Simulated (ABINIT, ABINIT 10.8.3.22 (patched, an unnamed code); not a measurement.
**How the form of the self-energy moves the gap of Ca2Pb (Fm-3m)**

Wanted: the gap of Ca2Pb (Fm-3m) under several approximations, with cost.

Program: ABINIT 10.8.3.22 (patched build). Level of theory: LDA and many-body steps on it, plane waves. Results are calculated unless marked as measured.

Report form: the programs' logs are mostly left out.

## (1) Set-up

The structure is cubic, space group Fm-3m (No. 225). The conventional cell has a = 7.603 Å, b = 7.603 Å, c = 7.603 Å, α = 90.00°, β = 90.00°, γ = 90.00°. Nearest to Ca lie 4 Pb at 3.29 Å. Nearest to Pb lie 8 Ca at 3.29 Å. Farther neighbours are not listed.

The cell and positions are those that the Materials Project relaxed with its own functionals (PBE, PBE+U or r2SCAN), kept fixed. Spin-orbit coupling is left out unless a step names it.

## (2) Empty states on the mesh, 2×2×2 mesh, 213 bands

This step: ABINIT 10.8.3.22 (patched build); DFT, LDA, plane waves, norm-conserving pseudopotentials.

The sums over transitions need many empty states on a uniform mesh; this step solves for them.

run.abi reads:

```
acell 3*1.0 Angstrom
rprim 
  0.000000000000 3.801573480000 3.801573480000
  3.801573480000 0.000000000000 3.801573480000
  3.801573480000 3.801573480000 0.000000000000
ntypat 2
znucl 20 82
natom 3
typat 1 1 2
xred 
  0.750000000000 0.750000000000 0.750000000000
  0.250000000000 0.250000000000 0.250000000000
  0.000000000000 0.000000000000 0.000000000000
pp_dirpath "pseudos"
pseudos "Ca.upf, Pb.upf"
ecut 30
ngkpt 2 2 2
nshiftk 1
shiftk 0 0 0
kptopt 1
chksymbreak 0
iscf -2
irdden 1
istwfk *1
nband 213
nbdbuf 18
tolwfr 1e-09
nstep 60
prtvol 0
indata_prefix "in"
outdata_prefix "out"
tmpdata_prefix "tmp"
```

On the command line:

```
$ abinit run.abi > log
```

The job ended after 2.9 min (1 MPI rank of Arm Neoverse V1, shared host; peak memory 0.14 GiB).

This step gave:

```yaml
gap: 0.6721 eV
k_of_the_valence_top: 0.5, 0, 0
k_of_the_conduction_bottom: 0.5, 0.5, 0
least_direct_gap: 0.7222 eV
k_points_computed: 3
lowest_point_of_the_top_converged_band_above_the_valence_top: 70.6636 eV
```

On this mesh the gap is 0.672 eV.

The density comes from a self-consistent run that is not shown.

## (3) Screening, 2×2×2 mesh, 89 bands, screening to 114.3 eV

The RPA dielectric matrix is built and inverted for each q.

This step: RPA screening on LDA, plane waves, norm-conserving pseudopotentials.

Changes to run.abi since step 2:

```diff
@@ -21,10 +21,11 @@
 chksymbreak 0
-iscf -2
-irdden 1
 istwfk *1
-nband 213
-nbdbuf 18
-tolwfr 1e-09
-nstep 60
-prtvol 0
+occopt 1
+irdwfk 1
+optdriver 3
+nband 89
+ecuteps 4.2
+inclvkb 2
+awtr 1
+symchi 1
 indata_prefix "in"
```

On the command line:

```
$ abinit run.abi > log
```

Elapsed: 22 s, on 1 MPI rank; peak memory 0.31 GiB.

This step gave:

* ε∞ with local fields, on this mesh, along the program's q direction: 56.90
* the same without local fields: 74.34
* plasma frequency: 20.66 eV
* plane waves in the screening matrix: 307

Local fields lower ε∞ by 23 %. On a Γ-centred mesh this coarse the value itself is usually too large, while a short band sum pulls it down.

## (4) G0W0, Godby-Needs plasmon pole

The self-energy is evaluated for the states that the input lists, and the levels follow from it, in one-shot runs by the linearised quasiparticle equation.

This step: G0W0 on LDA, plane waves, norm-conserving pseudopotentials.

Changes to run.abi since step 3:

```diff
@@ -24,8 +24,19 @@
 irdwfk 1
-optdriver 3
+optdriver 4
 nband 89
+gwcalctyp 0
+ecutsigx 30
+symsigma 1
+nkptgw 3
+kptgw 
+  0.5000000000 0.0000000000 0.0000000000
+  0.5000000000 0.5000000000 0.0000000000
+  0.0000000000 0.0000000000 0.0000000000
+bdgw 
+  16 20
+  16 19
+  15 20
 ecuteps 4.2
-inclvkb 2
-awtr 1
-symchi 1
+irdscr 1
+ppmodel 1
 indata_prefix "in"
```

On the command line:

```
$ abinit run.abi > log
```

It took 27 s on 1 MPI rank; peak memory 0.34 GiB.

Numbers from this step:

```yaml
g0w0_gap_on_the_points_computed: 1.21 eV
starting_gap_on_the_mesh: 0.6721 eV
k_of_the_valence_top: 0.5, 0, 0
k_of_the_conduction_bottom: 0.5, 0.5, 0
z_at_the_valence_top: 0.78
z_at_the_conduction_bottom: 0.786
least_direct_g0w0_gap_on_the_computed_points: 1.473 eV
```

The gap on the mesh goes from 0.67 eV to 1.21 eV, a correction of +0.54 eV.

## (5) G0W0, Hybertsen-Louie plasmon pole

Changes to run.abi since step 4:

```diff
@@ -40,3 +40,3 @@
 irdscr 1
-ppmodel 1
+ppmodel 2
 indata_prefix "in"
```

On the command line:

```
$ abinit run.abi > log
```

The job ended after 27 s (1 MPI rank; peak memory 0.34 GiB).

This step gave:

| Property | Result |
| --- | --- |
| G0W0 gap on the points computed | 1.096 eV |
| starting gap on the mesh | 0.6721 eV |
| k of the valence top | 0.5, 0, 0 |
| k of the conduction bottom | 0.5, 0.5, 0 |
| Z at the valence top | 0.829 |
| Z at the conduction bottom | 0.836 |
| least direct G0W0 gap on the computed points | 1.29 eV |

Against G0W0 in ABINIT (2×2×2 mesh, 89 bands, screening to 114.3 eV, Godby-Needs plasmon pole), the gap moves by −0.114 eV.

## (6) G0W0, Engel-Farid plasmon pole

Changes to run.abi since step 5:

```diff
@@ -40,3 +40,3 @@
 irdscr 1
-ppmodel 2
+ppmodel 4
 indata_prefix "in"
```

On the command line:

```
$ abinit run.abi > log
```

It took 12 s on 1 MPI rank; peak memory 0.33 GiB.

This step gave:

| Quantity | Value |
| --- | --- |
| G0W0 gap on the points computed | 1.175 eV |
| starting gap on the mesh | 0.6721 eV |
| k of the valence top | 0.5, 0, 0 |
| k of the conduction bottom | 0.5, 0.5, 0 |
| least direct G0W0 gap on the computed points | 1.378 eV |

Against G0W0 in ABINIT (2×2×2 mesh, 89 bands, screening to 114.3 eV, Godby-Needs plasmon pole), the gap moves by −0.035 eV.

## (7) One-shot COHSEX

This step: one-shot COHSEX on LDA, plane waves, norm-conserving pseudopotentials.

Changes to run.abi since step 6:

```diff
@@ -26,3 +26,3 @@
 nband 89
-gwcalctyp 0
+gwcalctyp 7
 ecutsigx 30
@@ -40,3 +40,2 @@
 irdscr 1
-ppmodel 4
 indata_prefix "in"
```

On the command line:

```
$ abinit run.abi > log
```

It took 5.5 s on 1 MPI rank; peak memory 0.29 GiB.

Numbers from this step:

- quasiparticle gap on the points computed: 1.617 eV
- starting gap on the mesh: 0.6721 eV
- k of the valence top: 0.5, 0, 0
- k of the conduction bottom: 0.5, 0.5, 0
- least direct quasiparticle gap on the computed points: 1.773 eV

Against G0W0 in ABINIT (2×2×2 mesh, 89 bands, screening to 114.3 eV, Godby-Needs plasmon pole), the gap moves by +0.407 eV.

## (8) One-shot Hartree-Fock

This step: one-shot Hartree-Fock on LDA, plane waves, norm-conserving pseudopotentials.

Changes to run.abi since step 7:

```diff
@@ -25,4 +25,4 @@
 optdriver 4
-nband 89
-gwcalctyp 7
+nband 21
+gwcalctyp 5
 ecutsigx 30
@@ -38,4 +38,4 @@
   15 20
-ecuteps 4.2
-irdscr 1
+ixc_sigma 40
+fftgw 31
 indata_prefix "in"
```

On the command line:

```
$ abinit run.abi > log
```

It took 4.7 s on 1 MPI rank; peak memory 0.26 GiB.

This step gave:

```
quasiparticle gap on the points computed              : 5.997 eV
starting gap on the mesh                              : 0.6721 eV
k of the valence top                                  : 0, 0, 0
k of the conduction bottom                            : 0, 0, 0
least direct quasiparticle gap on the computed points : 5.997 eV
```

Against G0W0 in ABINIT (2×2×2 mesh, 89 bands, screening to 114.3 eV, Godby-Needs plasmon pole), the gap moves by +4.787 eV.

## (9) Side by side

Times are wall times on 1 MPI rank of Arm Neoverse V1, shared host, good to a factor of about two. A run's time includes the screening step that it read.

```tsv
run	mesh	bands	screening cutoff (eV)	DFT gap (eV)	gap on the mesh (eV)	direct (eV)	ε∞ used	time
G0W0, Godby-Needs plasmon pole	2×2×2	89	114.3	0.672	1.210	1.473	56.90	48 s
G0W0, Hybertsen-Louie plasmon pole	2×2×2	89	114.3	0.672	1.096	1.290	56.90	48 s
G0W0, Engel-Farid plasmon pole	2×2×2	89	114.3	0.672	1.175	1.378	56.90	34 s
one-shot COHSEX	2×2×2	89	114.3	0.672	1.617	1.773	56.90	27 s
one-shot Hartree-Fock	2×2×2	-	-	0.672	5.997	5.997	-	4.7 s
```

## (10) Outcome

```yaml
g0w0_godby_needs_plasmon_pole: 1.210 eV
g0w0_hybertsen_louie_plasmon_pole: 1.096 eV
g0w0_engel_farid_plasmon_pole: 1.175 eV
one_shot_cohsex: 1.617 eV
one_shot_hartree_fock: 5.997 eV
known_limits: not at the basis limit; exchange with frozen shells missing; mesh may overstate the screening; no spin-orbit coupling; coarse k mesh
```

G0W0, Hybertsen-Louie plasmon pole: −0.114 eV against G0W0, Godby-Needs plasmon pole. G0W0, Engel-Farid plasmon pole: −0.035 eV against G0W0, Godby-Needs plasmon pole. One-shot COHSEX: +0.407 eV against G0W0, Godby-Needs plasmon pole. One-shot Hartree-Fock: +4.787 eV against G0W0, Godby-Needs plasmon pole. Bare exchange alone opens the gap to 6.00 eV; against G0W0, correlation takes back 4.79 eV. Static COHSEX lies above G0W0: it lacks the factor Z and overstates the Coulomb hole of the filled states. Bands and cutoff are finite, so the gap is not at the basis limit. The miss can reach some tenths of an eV and take either sign; the mesh is an error of its own. The 2×2×2 mesh is coarse for this cell, which bears on the long-range parts of exchange and screening. Where an edge is built on 6p states of lead, bismuth or thallium, scalar-relativistic gaps usually stand too wide, by a few tenths to over one eV. The norm-conserving file of at least one element keeps a d shell over frozen s and p shells of the same row. Exchange with those shells is missing from the self-energy, an error of 0.3 to 0.9 eV in cases checked, whose sign depends on which edge lies on those atoms. For the LDA start: The RPA ε∞ on this mesh reaches over 25; with a narrow direct gap a coarse mesh can overstate it, and the correction is then too small. The many-body steps are scalar-relativistic: spin-orbit coupling is not in them.

[Paths, hosts, dates, memory and timing lines, banners, echoed tables and standing remarks are left out of the program output.]

[Logs are printed without paths, hosts, clocks, repeated set-up lines and the standing remarks that a program may print on its own settings, such as how far it seeks lower states.]

[Runs of the session that timed out or met a known fault of the program may be left out.]

[Hosts, paths, dates, database ids (printed as entryN), source tags and the programs' standing remarks are cut or masked in the printed files.]

[G0W0 gaps are taken among the corrected bands and points alone; a level outside them can change the order at an edge.]

[Where the unnamed code stands beside ABINIT at settings called matched, ABINIT's density can come from a denser mesh and the files from another edition; pairs whose starting gaps differed by over 0.03 eV were left out, so agreement reads better than it is.]
